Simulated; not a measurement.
Computed results, one entry a study.

**BaMoO3 (Pm-3m): from the cell to its phonons**

Symmetry: Pm-3m, No. 221, cubic system. The conventional cell has a = 4.010 Å, b = 4.010 Å, c = 4.010 Å, α = 90.00°, β = 90.00°, γ = 90.00°. Nearest to Ba lie 12 O at 2.84 Å. Mo has 6 O at 2.00 Å nearest. Nearest to O lie 2 Mo at 2.00 Å and 4 Ba at 2.84 Å. Farther neighbours and most contacts between anions are not listed.

```xyz
5
Lattice="4.0096 0.0000 0.0000 0.0000 4.0096 0.0000 0.0000 0.0000 4.0096" Properties=species:S:1:pos:R:3 pbc="T T T"
Ba    2.0048    2.0048    2.0048
Mo    0.0000    0.0000    0.0000
O     0.0000    2.0048    0.0000
O     0.0000    0.0000    2.0048
O     2.0048    0.0000    0.0000
```

```yaml
method: DFT PBEsol, scalar-relativistic, plane waves, PAW; PAW set soft_1
program: unnamed code
settings_of_one_run: cutoff 420 eV, 12×12×12 k-mesh, 4×4×4 q-mesh, Methfessel-Paxton occupations, smearing width 0.2 eV, PAW set soft 1
cost: 2 runs, 43 min in all on 4 threads of Arm Neoverse V1, shared host (the runs of this entry)
notes: This run has no spin polarisation, although Mo can carry a moment. With no gap, or one that is small against the smearing, the frequencies hang on the k mesh and the smearing, most of all near Kohn anomalies. Spin-orbit coupling is left out, which can matter for the heavy elements here. The PAW files were made for PBE and serve the other functionals too. These are harmonic frequencies at zero temperature: anharmonic shifts, linewidths and thermal expansion are left out.
space_group_within_0p01_a: Pm-3m
volume_per_atom: 12.9 Å³
electronic_character: no gap on this mesh
highest_optical_mode_at_the_zone_centre_no_lo_to_term: 556 cm⁻¹
lowest_optical_zone_centre_mode: 138 cm⁻¹
lowest_mode_on_the_q_mesh_acoustic_modes_at_gamma_apart: 67.1 cm⁻¹
highest_frequency_on_the_path_or_at_a_solved_wavevector: 636 cm⁻¹
zero_point_energy_per_atom: 59.9 meV
heat_capacity_at_300_k: 20.0 J/(mol atoms K)
vibrational_entropy_at_300_k: 21.3 J/(mol atoms K)
debye_temperature_second_moment: 679 K
imaginary_modes_on_the_4x4x4_q_mesh: none
```

The structure is a minimum as far as tested: no mode is imaginary at the 10 irreducible wavevectors of the 4×4×4 mesh, and the softest away from the acoustic zeros lies at 67 cm⁻¹. The optical modes at Γ span 138 to 556 cm⁻¹.

[Logs are printed without paths, hosts, clocks, repeated set-up lines and the standing remarks that a program may print on its own settings, such as how far it seeks lower states.]

[Hosts, paths, dates, database ids (printed as entryN), source tags and the programs' standing remarks are cut or masked in the printed files.]
